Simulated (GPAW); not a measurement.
Two runs on GeS2 (P4_2/nmc).

Symmetry: P4_2/nmc, No. 137, tetragonal system. Conventional cell: a = 3.487 Å, b = 3.487 Å, c = 11.380 Å, α = 90.00°, β = 90.00°, γ = 90.00°. Nearest to Ge lie 4 S at 2.24 Å. Nearest to S lie 2 Ge at 2.24 Å. Farther neighbours and most contacts between anions are not listed.

```xyz
6
Lattice="3.4873 0.0000 0.0000 0.0000 3.4873 0.0000 0.0000 0.0000 11.3804" Properties=species:S:1:pos:R:3 pbc="T T T"
Ge    0.0000    0.0000    5.6902
Ge    1.7437    1.7437    0.0000
S     0.0000    1.7437    9.9754
S     0.0000    1.7437    4.2852
S     1.7437    0.0000    7.0952
S     1.7437    0.0000    1.4050
```

The cell and positions are those that the Materials Project relaxed with its own functionals (PBE, PBE+U or r2SCAN), kept fixed.

The first (GPAW, G0W0 on LDA, PAW, 4×4×1 mesh, 216 bands, screening to 78 eV, Godby-Needs plasmon pole) moved the gap on the mesh from 0.91 eV to 2.50 eV.

What gap does the second give (GPAW, G0W0 on LDA, PAW, 4×4×1 mesh, 216 bands, screening to 78 eV, full frequency, Hilbert transform)?

2.46 eV, that is −0.04 eV from the first. These two treatments agree here; that need not hold for other pole counts or grids.

These stock PAW sets were not made for GW; the filled d or f shell of Ge lies in the frozen core, which bears on start and correction.

In the G0W0 run levels were corrected at 2 k points alone, so a gap called «on the mesh» is the least over those, and an edge elsewhere would be missed.

Measured cost of this study's runs, whether or not they are used above (GPAW, LDA, GeS2, 6 atoms, cutoff 450 eV), all on 4 MPI ranks of Arm Neoverse V2, shared host:

| run | k-mesh | bands | screening cutoff | frequencies | wall time |
| --- | --- | --- | --- | --- | --- |
| SCF | 8×8×2 | – | – | – | 11 s |
| states at fixed density | 4×4×1 | 475 | – | – | 46 s |
| G0W0 | 4×4×1 | 216 | 78 eV | plasmon pole | 30 s |
| G0W0 | 4×4×1 | 216 | 78 eV | full frequency | 85 s |

Each time is that of one step. Some steps read the files of earlier runs, which need not all be listed here.

[Paths, hosts, dates, memory and timing lines, banners, echoed tables and standing remarks are left out of the program output.]

[Logs are printed without paths, hosts, clocks, repeated set-up lines and the standing remarks that a program may print on its own settings, such as how far it seeks lower states.]

[Runs of the session that timed out or met a known fault of the program may be left out.]

[Hosts, paths, dates, database ids (printed as entryN), source tags and the programs' standing remarks are cut or masked in the printed files.]
